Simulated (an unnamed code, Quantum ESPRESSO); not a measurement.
# Angle-resolved view of monolayer H-MoS2, part 5 of 6

How far below the vacuum do the levels of monolayer H-MoS2 lie, and where along the normal do they sit?

What experiments report for this system:
- Band energy, valence band maximum at K against Fermi level (zero bias): -1.84 eV (scanning tunnelling spectroscopy; monolayer grown on HOPG; 77 K; relative to Fermi level of graphite substrate; depends on doping and interface, not intrinsic to the monolayer). “Determination of band alignment in the single layer MoS2/WSe2 heterojunction”, 2014, arxiv:1406.5137.
- Work function, Fermi level below vacuum level: 5.2 eV (UPS; CVD monolayer; CVD sample; Fermi level depends on unintentional doping). “Oxidation kinetics and non-Marcusian charge transfer in dimensionally confined semiconductors”, 2023, pmc:10333350.
- Work function, monolayer MoS2: 4.45 eV (ultraviolet photoelectron spectroscopy; CVD-grown monolayer film; CVD-grown film on a substrate; unintentional doping may shift the work function). “Fabrication of Large-Area Molybdenum Disulfide Device Arrays Using Graphene/Ti Contacts”, 2021, pmc:8348625.

The unnamed code and Quantum ESPRESSO 7.5; DFT, LDA, plane-wave PAW, default files, scalar-relativistic (the session's first sound run).

So far. Step 4 (Bands by layer): The largest force component on a free atom is 0.104 eV/Å. The relaxation held a dispersion term that this run leaves out, so the two needn't agree; the term doesn't enter the levels.

## 8. Projected DOS and spectra

Level of this step: DFT, LDA, plane waves, ultrasoft GBRV pseudopotentials, scalar-relativistic (Quantum ESPRESSO).

projwfc.x splits the states by atom and shell, which the spectra need, since each shell has its own cross section.

projwfc.in

```
&projwfc
  prefix = 'pes'
  outdir = './tmp'
  filpdos = 'pes'
  ngauss = 0
  degauss = 0.00882
  DeltaE = 0.05
  Emin = -30.13
  Emax = 11.87
/
```

Command:

```console
OMP_NUM_THREADS=1 mpirun -n 4 projwfc.x -in projwfc.in > projwfc.out
```

What it wrote:

```text
[banner, memory and clock lines left out]
Program PROJWFC v.7.5 starts

          URL

     ./tmp/pes.save/

     IMPORTANT: XC functional enforced from input :
     Exchange-correlation= PZ
                           (   1   1   0   0   0   0   0)
     Any further DFT definition will be discarded
     Please, verify this is what you really want

     negative rho (up, down):  2.769E-03 0.000E+00

     Gaussian broadening (read from input): ngauss,degauss=   0    0.008820

     Calling projwave ....
     one sub-group per band group will be used

     linear algebra parallelized on   4 procs

  Problem Sizes
  natomwfc =           21
  nx       =           11
  nbnd     =           21
  nkstot   =           19
  npwx     =         1204
  nkb      =           54

     Atomic states used for projection
     (read from pseudopotential files):

     state #   1: atom   1 (S  ), wfc  1 (l=0 m= 1)
     state #   2: atom   1 (S  ), wfc  2 (l=1 m= 1)
     state #   3: atom   1 (S  ), wfc  2 (l=1 m= 2)
     state #   4: atom   1 (S  ), wfc  2 (l=1 m= 3)
     state #   5: atom   2 (Mo ), wfc  1 (l=0 m= 1)
     state #   6: atom   2 (Mo ), wfc  2 (l=1 m= 1)
     state #   7: atom   2 (Mo ), wfc  2 (l=1 m= 2)
     state #   8: atom   2 (Mo ), wfc  2 (l=1 m= 3)
     state #   9: atom   2 (Mo ), wfc  3 (l=2 m= 1)
     state #  10: atom   2 (Mo ), wfc  3 (l=2 m= 2)
     state #  11: atom   2 (Mo ), wfc  3 (l=2 m= 3)
     state #  12: atom   2 (Mo ), wfc  3 (l=2 m= 4)
     state #  13: atom   2 (Mo ), wfc  3 (l=2 m= 5)
     state #  14: atom   2 (Mo ), wfc  4 (l=0 m= 1)
     state #  15: atom   2 (Mo ), wfc  5 (l=1 m= 1)
     state #  16: atom   2 (Mo ), wfc  5 (l=1 m= 2)
     state #  17: atom   2 (Mo ), wfc  5 (l=1 m= 3)
     state #  18: atom   3 (S  ), wfc  1 (l=0 m= 1)
     state #  19: atom   3 (S  ), wfc  2 (l=1 m= 1)
     state #  20: atom   3 (S  ), wfc  2 (l=1 m= 2)
     state #  21: atom   3 (S  ), wfc  2 (l=1 m= 3)

 k =   0.0000000000  0.0000000000  0.0000000000
==== e(   1) =   -61.42925 eV ====
     psi = 0.962*[#   5]+0.013*[#  14]+0.010*[#   2]+0.010*[#  19]+0.002*[#   1]
          +0.002*[#  18]+0.001*[#   9]
    |psi|^2 = 1.000
==== e(   2) =   -35.63757 eV ====
     psi = 0.974*[#   6]+0.009*[#  15]+0.005*[#   1]+0.005*[#  18]+0.004*[#   2]
          +0.004*[#  19]
    |psi|^2 = 1.000
==== e(   3) =   -35.43031 eV ====
     psi = 0.486*[#   7]+0.486*[#   8]+0.012*[#  16]+0.012*[#  17]
    |psi|^2 = 1.000
==== e(   4) =   -35.43031 eV ====
     psi = 0.486*[#   7]+0.486*[#   8]+0.012*[#  16]+0.012*[#  17]
    |psi|^2 = 1.000
==== e(   5) =   -14.85797 eV ====
     psi = 0.404*[#  14]+0.280*[#   1]+0.280*[#  18]+0.019*[#   5]+0.008*[#   2]
          +0.008*[#  19]
    |psi|^2 = 0.999
==== e(   6) =   -13.40163 eV ====
     psi = 0.399*[#  15]+0.290*[#   1]+0.290*[#  18]+0.019*[#   6]
    |psi|^2 = 0.999
==== e(   7) =    -6.42274 eV ====
     psi = 0.319*[#   9]+0.274*[#   2]+0.274*[#  19]+0.037*[#   1]+0.037*[#  18]
          +0.027*[#  14]+0.017*[#   5]
    |psi|^2 = 0.984
==== e(   8) =    -3.53837 eV ====
     psi = 0.329*[#  12]+0.329*[#  13]+0.082*[#   3]+0.082*[#   4]+0.082*[#  20]
          +0.082*[#  21]+0.001*[#  16]+0.001*[#  17]
    |psi|^2 = 0.989
==== e(   9) =    -3.53837 eV ====
     psi = 0.329*[#  12]+0.329*[#  13]+0.082*[#   3]+0.082*[#   4]+0.082*[#  20]
          +0.082*[#  21]+0.001*[#  16]+0.001*[#  17]
    |psi|^2 = 0.989
==== e(  10) =    -2.37907 eV ====
     psi = 0.483*[#   2]+0.483*[#  19]+0.017*[#  15]+0.006*[#   6]+0.002*[#   1]
          +0.002*[#  18]
    |psi|^2 = 0.994
==== e(  11) =    -2.37006 eV ====
     psi = 0.284*[#  10]+0.284*[#  11]+0.104*[#   3]+0.104*[#   4]+0.104*[#  20]
          +0.104*[#  21]
    |psi|^2 = 0.986
==== e(  12) =    -2.37006 eV ====
     psi = 0.284*[#  10]+0.284*[#  11]+0.104*[#   3]+0.104*[#   4]+0.104*[#  20]
          +0.104*[#  21]
    |psi|^2 = 0.986
==== e(  13) =    -0.58860 eV ====
     psi = 0.621*[#   9]+0.168*[#   2]+0.168*[#  19]+0.007*[#   1]+0.007*[#  18]
          +0.002*[#   5]
    |psi|^2 = 0.972
==== e(  14) =     2.05718 eV ====
     psi = 0.199*[#  10]+0.199*[#  11]+0.141*[#   3]+0.141*[#   4]+0.141*[#  20]
          +0.141*[#  21]
    |psi|^2 = 0.963
==== e(  15) =     2.05718 eV ====
     psi = 0.199*[#  10]+0.199*[#  11]+0.141*[#   3]+0.141*[#   4]+0.141*[#  20]
          +0.141*[#  21]
    |psi|^2 = 0.963
==== e(  16) =     2.41707 eV ====
     psi = 0.162*[#   3]+0.162*[#   4]+0.162*[#  20]+0.162*[#  21]+0.161*[#  12]
          +0.161*[#  13]+0.009*[#  16]+0.009*[#  17]
    |psi|^2 = 0.987
[...]
psi = 0.162*[#   3]+0.162*[#   4]+0.162*[#  20]+0.162*[#  21]+0.161*[#  12]
          +0.161*[#  13]+0.009*[#  16]+0.009*[#  17]
[...]
psi = 0.092*[#  14]+0.030*[#   1]+0.030*[#  18]+0.013*[#   9]+0.006*[#   2]
          +0.006*[#  19]
[...]
psi = 0.089*[#  15]+0.027*[#   1]+0.027*[#  18]+0.001*[#   2]+0.001*[#  19]

[...]
+0.004*[#   9]
[...]
+0.001*[#  19]
[...]
k =   0.0000000000  0.0962250449  0.0000000000
[...]
+0.005*[#  14]+0.001*[#   1]+0.001*[#   9]+0.001*[#  18]
[...]
+0.004*[#  19]
[...]
psi = 0.486*[#   7]+0.486*[#   8]+0.012*[#  16]+0.012*[#  17]
[...]
+0.020*[#   5]+0.007*[#   2]+0.007*[#  19]
[...]
+0.004*[#  11]
[...]
+0.025*[#  14]+0.015*[#   5]+0.004*[#  12]+0.004*[#  13]+0.001*[#   3]
          +0.001*[#   4]+0.001*[#  20]+0.001*[#  21]
[...]
+0.084*[#  21]+0.017*[#  14]+0.006*[#   1]+0.006*[#  18]+0.002*[#  16]
          +0.002*[#  17]+0.002*[#   9]+0.001*[#   2]+0.001*[#  19]+0.001*[#   5]

[...]
+0.086*[#  21]+0.004*[#  16]+0.004*[#  17]
[...]
+0.059*[#   4]+0.059*[#  20]+0.059*[#  21]+0.021*[#  15]+0.001*[#   6]

[...]
+0.107*[#  21]
[...]
+0.061*[#   4]+0.061*[#  20]+0.061*[#  21]+0.006*[#   6]+0.002*[#  15]

[...]
+0.008*[#  13]+0.008*[#  18]+0.006*[#  16]+0.006*[#  17]+0.004*[#   3]
          +0.004*[#   4]+0.004*[#  20]+0.004*[#  21]+0.001*[#   5]
[...]
+0.116*[#  21]+0.018*[#   1]+0.018*[#  18]+0.010*[#  15]+0.004*[#   2]
          +0.004*[#  19]
[...]
+0.142*[#  21]+0.016*[#   9]+0.011*[#   2]+0.011*[#  19]+0.010*[#  14]
          +0.007*[#   1]+0.007*[#  18]+0.002*[#  16]+0.002*[#  17]
[...]
+0.002*[#   2]+0.002*[#  19]+0.001*[#  12]+0.001*[#  13]
[...]
+0.005*[#  20]+0.005*[#  21]+0.002*[#   5]
[...]
+0.006*[#   4]+0.006*[#  20]+0.006*[#  21]+0.001*[#   5]
[...]
k =   0.0000000000  0.2886751346  0.0000000000
[...]
+0.002*[#   1]+0.002*[#  18]
[...]
+0.002*[#  20]+0.002*[#  21]+0.002*[#   2]+0.002*[#  19]
[...]
+0.001*[#   4]+0.001*[#  20]+0.001*[#  21]
[...]
+0.003*[#  21]+0.002*[#   9]
[...]
+0.003*[#   7]+0.003*[#   8]
[...]
+0.006*[#  18]+0.001*[#   6]
[...]
+0.122*[#  21]+0.021*[#  16]+0.021*[#  17]
[...]
+0.008*[#  11]+0.004*[#  15]
[...]
+0.013*[#  18]+0.010*[#  14]+0.010*[#  16]+0.010*[#  17]
[...]
+0.006*[#  18]+0.005*[#  14]+0.001*[#  16]+0.001*[#  17]
[...]
+0.114*[#  21]+0.007*[#  16]+0.007*[#  17]
[...]
k =   0.0000000000  0.3849001794  0.0000000000
[...]
+0.003*[#  16]+0.003*[#  17]+0.002*[#   1]+0.002*[#  18]
[...]
+0.002*[#   1]+0.002*[#  18]+0.001*[#   2]+0.001*[#  19]
[...]
+0.002*[#   4]+0.002*[#  20]+0.002*[#  21]
[...]
+0.003*[#  21]+0.002*[#   9]
[...]
+0.001*[#   7]+0.001*[#   8]
[...]
k =   0.0000000000  0.4811252243  0.0000000000
[...]
+0.006*[#  17]+0.003*[#   1]+0.003*[#  18]+0.001*[#  14]
[...]
+0.003*[#  16]+0.003*[#  17]+0.003*[#   1]+0.003*[#  18]
[...]
+0.004*[#  20]+0.004*[#  21]+0.003*[#  10]+0.003*[#  11]
[...]
k =   0.0000000000 -0.5773502692  0.0000000000
[...]
+0.007*[#  16]+0.007*[#  17]+0.003*[#   1]+0.003*[#  18]
[...]
k =   0.0833333333  0.1443375673  0.0000000000
[...]
+0.071*[#   4]+0.071*[#  20]+0.071*[#  21]+0.034*[#  15]
[...]
k =   0.0833333333  0.2405626122  0.0000000000
[...]
k =   0.0833333333  0.3367876570  0.0000000000
[...]
k =   0.0833333333  0.4330127019  0.0000000000
[...]
k =   0.0833333333  0.5292377467  0.0000000000
[...]
k =   0.1666666667  0.2886751346  0.0000000000
[...]
k =   0.1666666667  0.3849001794  0.0000000000
[...]
k =   0.1666666667  0.4811252243  0.0000000000
[...]
k =   0.1666666667  0.5773502692  0.0000000000
[...]
+0.011*[#  17]+0.004*[#   1]+0.004*[#  14]+0.004*[#  18]
[...]
+0.007*[#   2]+0.007*[#  19]+0.001*[#   1]+0.001*[#  18]
[...]
k =   0.2500000000  0.4330127019  0.0000000000
[...]
+0.004*[#   4]+0.004*[#  20]+0.004*[#  21]
[...]
+0.003*[#  18]+0.003*[#  16]+0.003*[#  17]+0.002*[#  14]
[...]
+0.002*[#   2]+0.002*[#  19]+0.002*[#   1]+0.002*[#  18]
[...]
+0.006*[#  16]+0.006*[#  17]+0.004*[#   1]+0.004*[#  18]
[...]
+0.007*[#   2]+0.007*[#  19]+0.002*[#   9]
[...]
k =   0.2500000000  0.5292377467  0.0000000000
[...]
+0.005*[#  21]+0.002*[#  16]+0.002*[#  17]
[...]
+0.001*[#   2]+0.001*[#  19]
[...]
+0.001*[#   2]+0.001*[#  19]
[...]
+0.139*[#  21]+0.005*[#  15]+0.003*[#   1]+0.003*[#  18]
[...]
+0.006*[#   1]+0.006*[#  18]
[...]
+0.014*[#  15]+0.002*[#   6]
[...]
+0.005*[#   2]+0.005*[#  19]
[...]
+0.002*[#  16]+0.002*[#  17]
[...]
+0.005*[#   3]+0.005*[#   4]+0.005*[#  20]+0.005*[#  21]
[...]
+0.006*[#   2]+0.006*[#  19]+0.004*[#   9]+0.001*[#   1]+0.001*[#  18]

[...]
+0.018*[#  20]+0.018*[#  21]+0.010*[#   5]+0.009*[#  12]+0.009*[#  13]
          +0.004*[#   9]+0.004*[#   2]+0.004*[#  19]+0.003*[#   1]+0.003*[#  18]

[...]
+0.013*[#   2]+0.013*[#  19]+0.007*[#  12]+0.007*[#  13]+0.004*[#   3]
          +0.004*[#   4]+0.004*[#  20]+0.004*[#  21]+0.002*[#   9]
[...]
k =   0.3333333333  0.5773502692  0.0000000000
[...]
+0.005*[#  18]+0.002*[#  12]+0.002*[#  13]
[...]
+0.003*[#  21]+0.002*[#  12]+0.002*[#  13]
[...]
+0.005*[#  21]
[...]
+0.042*[#  13]+0.008*[#   2]+0.008*[#  19]+0.007*[#   7]+0.007*[#   8]

[...]
+0.002*[#  19]
[...]
+0.137*[#  21]
[...]
+0.133*[#  14]+0.005*[#   5]
[...]
+0.097*[#  17]+0.061*[#  12]+0.061*[#  13]+0.007*[#   7]+0.007*[#   8]

[...]
+0.064*[#  18]+0.008*[#  16]+0.008*[#  17]+0.005*[#   7]+0.005*[#   8]

[...]
+0.010*[#   6]
[...]
+0.043*[#  18]
[...]
psi = 0.385*[#  12]+0.385*[#  13]+0.051*[#   3]+0.051*[#   4]+0.051*[#  20]
          +0.051*[#  21]+0.009*[#  16]+0.009*[#  17]
[...]
==== e(  14) =     0.81953 eV ====
     psi = 0.812*[#   9]+0.056*[#  14]+0.027*[#   3]+0.027*[#   4]+0.027*[#  20]
          +0.027*[#  21]
    |psi|^2 = 0.975
==== e(  15) =     2.46240 eV ====
     psi = 0.236*[#  10]+0.236*[#  11]+0.105*[#   3]+0.105*[#   4]+0.105*[#  20]
          +0.105*[#  21]
    |psi|^2 = 0.892
==== e(  16) =     2.92683 eV ====
     psi = 0.327*[#  12]+0.327*[#  13]+0.147*[#   2]+0.147*[#  19]+0.009*[#  16]
          +0.009*[#  17]+0.008*[#   1]+0.008*[#  18]
    |psi|^2 = 0.982
==== e(  17) =     4.23150 eV ====
     psi = 0.277*[#  10]+0.277*[#  11]+0.169*[#   2]+0.169*[#  19]+0.050*[#   1]
          +0.050*[#  18]
    |psi|^2 = 0.993
==== e(  18) =     6.42193 eV ====
     psi = 0.163*[#  16]+0.163*[#  17]+0.029*[#  12]+0.029*[#  13]+0.016*[#   3]
          +0.016*[#   4]+0.016*[#  20]+0.016*[#  21]
    |psi|^2 = 0.447
==== e(  19) =     6.87468 eV ====
     psi = 0.295*[#  14]+0.027*[#   3]+0.027*[#   4]+0.027*[#  20]+0.027*[#  21]
          +0.014*[#   5]+0.013*[#   9]
    |psi|^2 = 0.431
==== e(  20) =     8.74252 eV ====
     psi = 0.024*[#  15]
    |psi|^2 = 0.025
==== e(  21) =     9.73227 eV ====
     psi = 0.199*[#  16]+0.199*[#  17]+0.024*[#   1]+0.024*[#  18]+0.014*[#   2]
          +0.014*[#  19]+0.011*[#  12]+0.011*[#  13]+0.001*[#   7]+0.001*[#   8]

    |psi|^2 = 0.500

Lowdin Charges:

     Atom #   1: total charge =   5.6481, s =  1.5480,
     Atom #   1: total charge =   5.6481, p =  4.1001, pz=  1.5104, px=  1.2948, py=  1.2948,
     Atom #   1: total charge =   5.6481, d =  0.0000, dz2=  0.0000, dxz=  0.0000, dyz=  0.0000, dx2-y2=  0.0000, dxy=  0.0000,
     Atom #   2: total charge =  14.5611, s =  2.3493,
     Atom #   2: total charge =  14.5611, p =  7.1984, pz=  2.4092, px=  2.3946, py=  2.3946,
     Atom #   2: total charge =  14.5611, d =  5.0134, dz2=  1.1125, dxz=  0.9383, dyz=  0.9383, dx2-y2=  1.0121, dxy=  1.0121,
     Atom #   3: total charge =   5.6481, s =  1.5480,
     Atom #   3: total charge =   5.6481, p =  4.1001, pz=  1.5104, px=  1.2948, py=  1.2948,
     Atom #   3: total charge =   5.6481, d =  0.0000, dz2=  0.0000, dxz=  0.0000, dyz=  0.0000, dx2-y2=  0.0000, dxy=  0.0000,
     Spilling Parameter:   0.0055
```

Numbers from this step:

```
gap from the DOS mesh                          : 1.408 eV
share of occupied states in no projected shell : 0.0078 of the occupied states in the window
```

(Continued in part 6 of 6.)

[Logs are printed without paths, hosts, clocks, repeated set-up lines and the standing remarks that a program may print on its own settings, such as how far it seeks lower states.]

[Hosts, paths, dates, database ids (printed as entryN), source tags and the programs' standing remarks are cut or masked in the printed files.]

[Maps of the electrostatic potential energy from the unnamed code leave out the sawtooth potential of an applied field or a dipole correction, so their vacuum need not be flat; work functions include it.]
